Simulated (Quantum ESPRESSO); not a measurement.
**AlN under biaxial strain, [001] free**

How do the gap, the valleys and the masses of AlN change in a film strained to its substrate, grown along [001]? The cell was relaxed beforehand at this level; its volume lies 0.3 % over that of the starting entry.

Main program and level: Quantum ESPRESSO 7.5; DFT PBEsol, scalar-relativistic, plane waves, GBRV ultrasoft pseudopotentials.

The database entry behind the starting cell differs from later determinations by our own check (inner coordinate u about 0.002 short), so it need not match the best structure at ambient conditions.

## 1. Set-up

Symmetry: P6_3mc, No. 186, hexagonal system. The conventional cell has a = 3.115 Å, b = 3.115 Å, c = 4.988 Å, α = 90.00°, β = 90.00°, γ = 120.00°. Al has 4 N at 1.89 to 1.90 Å nearest. N has 4 Al at 1.89 to 1.90 Å nearest. Farther neighbours and most contacts between anions are not listed.

## 2. Ground state

The ground state of the cell from which the strained cells are made.

scf.in

```
&control
   calculation = 'scf'
   prefix = 'x'
   outdir = './tmp'
   pseudo_dir = './pseudo'
   tprnfor = .true.
   tstress = .true.
/
&system
   ibrav = 0
   nat = 4
   ntyp = 2
   ecutwfc = 45.0
   ecutrho = 270.0
   occupations = 'fixed'
   nbnd = 10
/
&electrons
   conv_thr = 1.0d-12
   mixing_beta = 0.7
   electron_maxstep = 100
/
ATOMIC_SPECIES
 Al     26.9815  Al.upf
 N      14.0070  N.upf
CELL_PARAMETERS angstrom
     3.115056181    0.000000000    0.000000000
    -1.557528090    2.697717787    0.000000000
     0.000000000    0.000000000    4.988247743
ATOMIC_POSITIONS crystal
 Al     0.333333333   0.666666667  -0.000911579
 Al     0.666666667   0.333333333   0.499088421
 N      0.333333333   0.666666667   0.380911579
 N      0.666666667   0.333333333   0.880911579
K_POINTS automatic
 6 6 4 0 0 0
```

Launch:

```bash
OMP_NUM_THREADS=1 mpirun -n 4 pw.x -nk 4 -in scf.in > scf.out
```

What it wrote:

```text
Program PWSCF v.7.5

     This program is part of the open-source Quantum ESPRESSO suite
     for quantum simulation of materials; please cite
         "P. Giannozzi et al., J. Phys.:Condens. Matter 21 395502 (2009);
         "P. Giannozzi et al., J. Phys.:Condens. Matter 29 465901 (2017);
         "P. Giannozzi et al., J. Chem. Phys. 152 154105 (2020);
     in publications or presentations arising from this work. More details at

     Message from routine setup:
[...]
Total force =     0.000002     Total SCF correction =     0.000000

     Computing stress (Cartesian axis) and pressure

          total   stress  (Ry/bohr**3)                   (kbar)     P=       -0.02
  -0.00000005   0.00000000   0.00000000           -0.01        0.00        0.00
   0.00000000  -0.00000005   0.00000000            0.00       -0.01        0.00
   0.00000000   0.00000000  -0.00000026            0.00        0.00       -0.04

     Writing all to output data dir ./tmp/x.save/ :
     XML data file, charge density, pseudopotentials, collected wavefunctions

   JOB DONE.
[key lines of the parts left out:]
!    total energy              =     -53.94278426 Ry
convergence has been achieved in  19 iterations
```

Elapsed: 3.2 s, on 4 MPI ranks of Arm Neoverse V2, shared host; peak memory 0.08 GiB.

A gap read on the k-mesh alone can miss the band edges.

Numbers from this step:

| Item | Value |
| --- | --- |
| free energy | -733.9290 eV |
| energy per atom | -183.4822 eV |
| volume per atom | 10.48 Å³ |
| pressure | -0.002 GPa |
| gap on the ground-state mesh | 4.074 eV |

At this level the gap is 4.07 eV on the k-mesh of the self-consistent run, which can miss the band edges.

## 3. Cell, strain +0 %

The unstrained member of the series.

relax.in, as its differences from scf.in of step 2:

```diff
@@ -1,3 +1,3 @@
 &control
-   calculation = 'scf'
+   calculation = 'relax'
    prefix = 'x'
@@ -7,2 +7,5 @@
    tstress = .true.
+   forc_conv_thr = 1.5d-04
+   etot_conv_thr = 1.0d-06
+   nstep = 40
 /
@@ -14,9 +17,12 @@
    ecutrho = 270.0
-   occupations = 'fixed'
-   nbnd = 10
+   occupations = 'smearing'
+   smearing = 'gaussian'
+   degauss = 0.001
 /
 &electrons
-   conv_thr = 1.0d-12
+   conv_thr = 1.0d-10
    mixing_beta = 0.7
    electron_maxstep = 100
+/
+&ions
 /
```

Launch:

```bash
OMP_NUM_THREADS=1 mpirun -n 4 pw.x -nk 4 -in relax.in > relax.out
```

What it wrote:

```text
[banner, memory and clock lines left out]
Program PWSCF v.7.5

     Message from routine setup:
     using ibrav=0 with symmetry is DISCOURAGED, use correct ibrav instead

     G-vector sticks info

     bravais-lattice index     =            0
     lattice parameter (alat)  =       5.8866  a.u.
     unit-cell volume          =     282.8831 (a.u.)^3
     number of atoms/cell      =            4
     number of atomic types    =            2
[...]
End of BFGS Geometry Optimization

     Final energy             =     -53.9427842612 Ry
Begin final coordinates

ATOMIC_POSITIONS (crystal)
Al               0.3333333330        0.6666666670       -0.0009115790
Al               0.6666666670        0.3333333330        0.4990884210
N                0.3333333330        0.6666666670        0.3809115790
N                0.6666666670        0.3333333330        0.8809115790
End final coordinates

     XML data file, charge density, pseudopotentials, collected wavefunctions
[key lines of the parts left out:]
!    total energy              =     -53.94278426 Ry
the Fermi energy is     8.1785 ev
convergence has been achieved in  14 iterations
```

Wall time 2.8 s (4 MPI ranks); peak memory 0.08 GiB; 11 s of CPU time.

Hardly anything moved in the relaxation; the energy changed by under 0.2 meV an atom.

The pressure is 0.00 GPa.

## 4. Band edges, strain +0 %

Central differences along 13 directions give the curvature at each extremum. Two step lengths are used, which the caption names.

bands.in

```
&control
  verbosity = 'high'
   calculation = 'bands'
   prefix = 'x'
   outdir = './tmp'
   pseudo_dir = './pseudo'
/
&system
  nbnd = 18
   ibrav = 0
   nat = 4
   ntyp = 2
   ecutwfc = 45.0
   ecutrho = 270.0
   occupations = 'smearing'
   smearing = 'gaussian'
   degauss = 0.001
/
&electrons
  diago_full_acc = .true.
  diago_thr_init = 1.0d-9
   conv_thr = 1.0d-10
   mixing_beta = 0.7
   electron_maxstep = 100
/
ATOMIC_SPECIES
 Al     26.9815  Al.upf
 N      14.0070  N.upf
CELL_PARAMETERS angstrom
     3.115056181    0.000000000    0.000000000
    -1.557528090    2.697717787    0.000000000
     0.000000000    0.000000000    4.988247743
ATOMIC_POSITIONS crystal
 Al     0.333333333   0.666666667  -0.000911579
 Al     0.666666667   0.333333333   0.499088421
 N      0.333333333   0.666666667   0.380911579
 N      0.666666667   0.333333333   0.880911579
K_POINTS crystal
 212
   0.000000000  0.000000000  0.000000000 1
   0.003966213 -0.001983106  0.000000000 1
   0.000000000  0.003434841  0.000000000 1
   0.000000000  0.000000000  0.006351234 1
   0.002804536  0.001026531  0.000000000 1
   0.002804536 -0.003831067  0.000000000 1
   0.002804536 -0.001402268  0.004491001 1
   0.002804536 -0.001402268 -0.004491001 1
      [... 204 more points cut here ...]
```

Launch:

```bash
OMP_NUM_THREADS=1 mpirun -n 4 pw.x -nk 4 -in bands.in > bands.out
```

What it wrote:

```text
[banner, memory and clock lines left out]
Program PWSCF v.7.5

     Atomic positions and unit cell read from directory:
     ./tmp/x.save/

     Message from routine setup:
     using ibrav=0 with symmetry is DISCOURAGED, use correct ibrav instead

     G-vector sticks info

     bravais-lattice index     =            0
     lattice parameter (alat)  =       5.8866  a.u.
     unit-cell volume          =     282.8831 (a.u.)^3
     number of atoms/cell      =            4
     number of atomic types    =            2
     number of electrons       =        16.00
[...]
-8.1948  -5.9943   0.9095   6.1214   6.1220   6.7934   6.7942   7.0084
[...]
21.2958  21.3055

          k = 0.0000 0.0040 0.0000 (  1441 PWs)   bands (ev):

[...]
21.2958  21.3055

          k = 0.0000 0.0000 0.0040 (  1443 PWs)   bands (ev):

[...]
21.3072  21.3072

     [... levels at further points cut ...]
          k = 0.0086-0.0086-0.0086 (  1442 PWs)   bands (ev):

    -8.1928  -5.9951   0.9138   6.1154   6.1204   6.7861   6.7937   7.0033
    11.0944  13.4953  17.4537  17.9359  17.9520  19.8406  19.9026  19.9095
    21.2342  21.3009

     XML data file, pseudopotentials, collected wavefunctions
```

The job ended after 9.5 s (4 MPI ranks; peak memory 0.09 GiB; 37 s of CPU time).

Principal masses from central differences at 0.008 and 0.03 1/Å; none where several bands meet, where no mass tensor could be fitted or where the gap at the point is too small for a parabola; 0.04 and 0.08 1/Å away from Γ, extrapolated to zero step, since the plane-wave count jumps with k. Band extrema:

```
      band         point      k1      k2      k3  valleys in the zone  degeneracy  E - E_VBM (eV)  direct gap there (eV)  m1 (m_e)  m2 (m_e)  m3 (m_e)  DOS mass of one valley (m_e)  conductivity mass (m_e)  non-parabolicity (1/eV)
conduction             Γ       0       0       0                    1           1           4.074                  4.074     0.287     0.299     0.299                         0.295                    0.295                        -
conduction  (0,0.5,0.34)       0     0.5  0.3369                    6           1           4.796                  5.907     0.392     0.432     0.832                         0.521                    0.495                        -
conduction             K  0.3333  0.3333       0                    2           1           4.878                  7.319      0.39     0.631     0.631                         0.538                    0.523                        -
   valence             Γ       0       0       0                    1           1               0                  4.074     0.241      4.43      4.43                          1.68                    0.651                        -
```

The gap is 4.074 eV.

## 5. Cell, strain -0.5 %

The strain in the plane is imposed. The free axis is adjusted in a few runs until its stress vanishes, with the ions relaxed where symmetry leaves them free; the last run is shown.

The cell differs from the one that the last finished run ended in (a 3.115 → 3.099 Å, b 3.115 → 3.099 Å, c 4.988 → 5.003 Å).

Edit relax.in of step 3 so:

```diff
@@ -32,5 +32,5 @@
 CELL_PARAMETERS angstrom
-     3.115056181    0.000000000    0.000000000
-    -1.557528090    2.697717787    0.000000000
-     0.000000000    0.000000000    4.988247743
+     3.099480900    0.000000000    0.000000000
+    -1.549740450    2.684229198    0.000000000
+     0.000000000    0.000000000    5.003212486
 ATOMIC_POSITIONS crystal
```

Launch:

```bash
OMP_NUM_THREADS=1 mpirun -n 4 pw.x -nk 4 -in relax.in > relax.out
```

What it wrote:

```text
[banner, memory and clock lines left out]
Program PWSCF v.7.5

     Message from routine setup:
     using ibrav=0 with symmetry is DISCOURAGED, use correct ibrav instead

     G-vector sticks info

     bravais-lattice index     =            0
     lattice parameter (alat)  =       5.8572  a.u.
     unit-cell volume          =     280.9015 (a.u.)^3
     number of atoms/cell      =            4
     number of atomic types    =            2
[...]
(criteria: energy <  1.0E-06 Ry, force <  1.5E-04 Ry/Bohr)

     End of BFGS Geometry Optimization

     Final energy             =     -53.9425588391 Ry

     File ./tmp/x.bfgs deleted, as requested
Begin final coordinates

ATOMIC_POSITIONS (crystal)
[...]
N                0.3333333330        0.6666666670        0.3801668899
N                0.6666666670        0.3333333330        0.8801668899
End final coordinates

     XML data file, charge density, pseudopotentials, collected wavefunctions
[key lines of the parts left out:]
!    total energy              =     -53.94255884 Ry
the Fermi energy is     8.3162 ev
convergence has been achieved in   3 iterations
```

Wall time 5.4 s (4 MPI ranks); peak memory 0.17 GiB; 21 s of CPU time.

Hardly anything moved in the relaxation; the energy changed by under 0.2 meV an atom.

With a free strain of +0.30 %, built into this cell, the stress on the free axis is gone.

## 6. Band edges, strain -0.5 %

bands.in

```
&control
  verbosity = 'high'
   calculation = 'bands'
   prefix = 'x'
   outdir = './tmp'
   pseudo_dir = './pseudo'
/
&system
  nbnd = 18
   ibrav = 0
   nat = 4
   ntyp = 2
   ecutwfc = 45.0
   ecutrho = 270.0
   occupations = 'smearing'
   smearing = 'gaussian'
   degauss = 0.001
/
&electrons
  diago_full_acc = .true.
  diago_thr_init = 1.0d-9
   conv_thr = 1.0d-10
   mixing_beta = 0.7
   electron_maxstep = 100
/
ATOMIC_SPECIES
 Al     26.9815  Al.upf
 N      14.0070  N.upf
CELL_PARAMETERS angstrom
     3.099480900    0.000000000    0.000000000
    -1.549740450    2.684229198    0.000000000
     0.000000000    0.000000000    5.003212486
ATOMIC_POSITIONS crystal
 Al     0.333333333   0.666666667  -0.000166890
 Al     0.666666667   0.333333333   0.499833110
 N      0.333333333   0.666666667   0.380166890
 N      0.666666667   0.333333333   0.880166890
K_POINTS crystal
 106
   0.000000000  0.000000000  0.000000000 1
   0.003946382 -0.001973191  0.000000000 1
   0.000000000  0.003417667  0.000000000 1
   0.000000000  0.000000000  0.006370288 1
   0.002790513  0.001021399  0.000000000 1
   0.002790513 -0.003811912  0.000000000 1
   0.002790513 -0.001395257  0.004504474 1
   0.002790513 -0.001395257 -0.004504474 1
      [... 98 more points cut here ...]
```

Launch:

```bash
OMP_NUM_THREADS=1 mpirun -n 4 pw.x -nk 4 -in bands.in > bands.out
```

What it wrote:

```text
[banner, memory and clock lines left out]
Program PWSCF v.7.5

     Atomic positions and unit cell read from directory:
     ./tmp/x.save/

     Message from routine setup:
     using ibrav=0 with symmetry is DISCOURAGED, use correct ibrav instead

     G-vector sticks info

     bravais-lattice index     =            0
     lattice parameter (alat)  =       5.8572  a.u.
     unit-cell volume          =     280.9015 (a.u.)^3
     number of atoms/cell      =            4
     number of atomic types    =            2
     number of electrons       =        16.00
[...]
-8.1636  -5.9750   0.9208   6.2347   6.2352   6.8859   6.8867   7.0325
[...]
21.4710  21.4805

          k = 0.0000 0.0039 0.0000 (  1413 PWs)   bands (ev):

[...]
21.4710  21.4805

          k = 0.0000 0.0000 0.0039 (  1413 PWs)   bands (ev):

[...]
21.4821  21.4821

     [... levels at further points cut ...]
          k = 0.0085-0.0085-0.0085 (  1422 PWs)   bands (ev):

    -8.1615  -5.9758   0.9250   6.2286   6.2336   6.8786   6.8862   7.0274
    11.2199  13.7012  17.5269  18.1372  18.1535  19.8283  20.0915  20.0985
    21.4096  21.4759

     XML data file, pseudopotentials, collected wavefunctions
```

Wall time 5.2 s (4 MPI ranks); peak memory 0.17 GiB.

Principal masses from central differences at 0.008 and 0.03 1/Å; none where several bands meet, where no mass tensor could be fitted or where the gap at the point is too small for a parabola; 0.04 and 0.08 1/Å away from Γ, extrapolated to zero step, since the plane-wave count jumps with k. Band extrema:

```csv
band,point,k1,k2,k3,valleys in the zone,degeneracy,E - E_VBM (eV),direct gap there (eV),m1 (m_e),m2 (m_e),m3 (m_e),DOS mass of one valley (m_e),conductivity mass (m_e),non-parabolicity (1/eV)
conduction,Γ,0,0,0,1,1,4.176,4.176,0.285,0.304,0.304,0.298,0.297,-
valence,Γ,0,0,0,1,1,0,4.176,0.24,5.07,5.08,1.84,0.659,-
```

The gap is 4.176 eV, +102 meV against the first member of the series.

## 7. Cell, strain +0.5 %

The cell differs from the one that the last finished run ended in (a 3.099 → 3.131 Å, b 3.099 → 3.131 Å, c 5.003 → 4.973 Å).

Edit relax.in of step 5 so:

```diff
@@ -32,5 +32,5 @@
 CELL_PARAMETERS angstrom
-     3.099480900    0.000000000    0.000000000
-    -1.549740450    2.684229198    0.000000000
-     0.000000000    0.000000000    5.003212486
+     3.130631462    0.000000000    0.000000000
+    -1.565315731    2.711206376    0.000000000
+     0.000000000    0.000000000    4.973283000
 ATOMIC_POSITIONS crystal
```

Launch:

```bash
OMP_NUM_THREADS=1 mpirun -n 4 pw.x -nk 4 -in relax.in > relax.out
```

What it wrote:

```text
[banner, memory and clock lines left out]
Program PWSCF v.7.5

     Message from routine setup:
     using ibrav=0 with symmetry is DISCOURAGED, use correct ibrav instead

     G-vector sticks info

     bravais-lattice index     =            0
     lattice parameter (alat)  =       5.9160  a.u.
     unit-cell volume          =     284.8619 (a.u.)^3
     number of atoms/cell      =            4
     number of atomic types    =            2
[...]
(criteria: energy <  1.0E-06 Ry, force <  1.5E-04 Ry/Bohr)

     End of BFGS Geometry Optimization

     Final energy             =     -53.9425752389 Ry

     File ./tmp/x.bfgs deleted, as requested
Begin final coordinates

ATOMIC_POSITIONS (crystal)
[...]
N                0.3333333330        0.6666666670        0.3816486389
N                0.6666666670        0.3333333330        0.8816486389
End final coordinates

     XML data file, charge density, pseudopotentials, collected wavefunctions
[key lines of the parts left out:]
!    total energy              =     -53.94257524 Ry
the Fermi energy is     8.0432 ev
convergence has been achieved in   3 iterations
```

Wall time 5.7 s (4 MPI ranks); peak memory 0.18 GiB.

Hardly anything moved in the relaxation; the energy changed by under 0.2 meV an atom.

With a free strain of -0.30 %, built into this cell, the stress on the free axis is gone.

## 8. Band edges, strain +0.5 %

bands.in

```
&control
  verbosity = 'high'
   calculation = 'bands'
   prefix = 'x'
   outdir = './tmp'
   pseudo_dir = './pseudo'
/
&system
  nbnd = 18
   ibrav = 0
   nat = 4
   ntyp = 2
   ecutwfc = 45.0
   ecutrho = 270.0
   occupations = 'smearing'
   smearing = 'gaussian'
   degauss = 0.001
/
&electrons
  diago_full_acc = .true.
  diago_thr_init = 1.0d-9
   conv_thr = 1.0d-10
   mixing_beta = 0.7
   electron_maxstep = 100
/
ATOMIC_SPECIES
 Al     26.9815  Al.upf
 N      14.0070  N.upf
CELL_PARAMETERS angstrom
     3.130631462    0.000000000    0.000000000
    -1.565315731    2.711206376    0.000000000
     0.000000000    0.000000000    4.973283000
ATOMIC_POSITIONS crystal
 Al     0.333333333   0.666666667  -0.001648639
 Al     0.666666667   0.333333333   0.498351361
 N      0.333333333   0.666666667   0.381648639
 N      0.666666667   0.333333333   0.881648639
K_POINTS crystal
 106
   0.000000000  0.000000000  0.000000000 1
   0.003986044 -0.001993022  0.000000000 1
   0.000000000  0.003452015  0.000000000 1
   0.000000000  0.000000000  0.006332181 1
   0.002818559  0.001031664  0.000000000 1
   0.002818559 -0.003850223  0.000000000 1
   0.002818559 -0.001409279  0.004477528 1
   0.002818559 -0.001409279 -0.004477528 1
      [... 98 more points cut here ...]
```

Launch:

```bash
OMP_NUM_THREADS=1 mpirun -n 4 pw.x -nk 4 -in bands.in > bands.out
```

What it wrote:

```text
[banner, memory and clock lines left out]
Program PWSCF v.7.5

     Atomic positions and unit cell read from directory:
     ./tmp/x.save/

     Message from routine setup:
     using ibrav=0 with symmetry is DISCOURAGED, use correct ibrav instead

     G-vector sticks info

     bravais-lattice index     =            0
     lattice parameter (alat)  =       5.9160  a.u.
     unit-cell volume          =     284.8619 (a.u.)^3
     number of atoms/cell      =            4
     number of atomic types    =            2
     number of electrons       =        16.00
[...]
-8.2254  -6.0127   0.8984   6.0109   6.0114   6.7038   6.7046   6.9835
[...]
21.1234  21.1334

          k = 0.0000 0.0040 0.0000 (  1461 PWs)   bands (ev):

[...]
21.1234  21.1334

          k = 0.0000 0.0000 0.0040 (  1461 PWs)   bands (ev):

[...]
21.1350  21.1350

     [... levels at further points cut ...]
          k = 0.0086-0.0086-0.0086 (  1461 PWs)   bands (ev):

    -8.2234  -6.0136   0.9026   6.0049   6.0099   6.6965   6.7042   6.9784
    10.9682  13.2928  17.3814  17.7379  17.7537  19.7173  19.7240  19.8572
    21.0619  21.1289

     XML data file, pseudopotentials, collected wavefunctions
```

Run time: 5.3 s. Hardware: 4 MPI ranks; peak memory 0.18 GiB.

Principal masses from central differences at 0.008 and 0.03 1/Å; none where several bands meet, where no mass tensor could be fitted or where the gap at the point is too small for a parabola; 0.04 and 0.08 1/Å away from Γ, extrapolated to zero step, since the plane-wave count jumps with k. Band extrema:

| band | point | k1 | k2 | k3 | valleys in the zone | degeneracy | E - E_VBM (eV) | direct gap there (eV) | m1 (m_e) | m2 (m_e) | m3 (m_e) | DOS mass of one valley (m_e) | conductivity mass (m_e) | non-parabolicity (1/eV) |
| --- | --- | --- | --- | --- | --- | --- | --- | --- | --- | --- | --- | --- | --- | --- |
| conduction | Γ | 0 | 0 | 0 | 1 | 1 | 3.973 | 3.973 | 0.287 | 0.295 | 0.295 | 0.292 | 0.292 | - |
| valence | Γ | 0 | 0 | 0 | 1 | 1 | 0 | 3.973 | 0.241 | 4 | 4 | 1.57 | 0.645 | - |

The gap is 3.973 eV, -101 meV against the first member of the series.

(Continued in part 2 of 3.)

[Launcher and loader lines and one remark on files are left out of these logs.]

[Logs are printed without paths, hosts, clocks, repeated set-up lines and the standing remarks that a program may print on its own settings, such as how far it seeks lower states.]

[Hosts, paths, dates, database ids (printed as entryN), source tags and the programs' standing remarks are cut or masked in the printed files.]
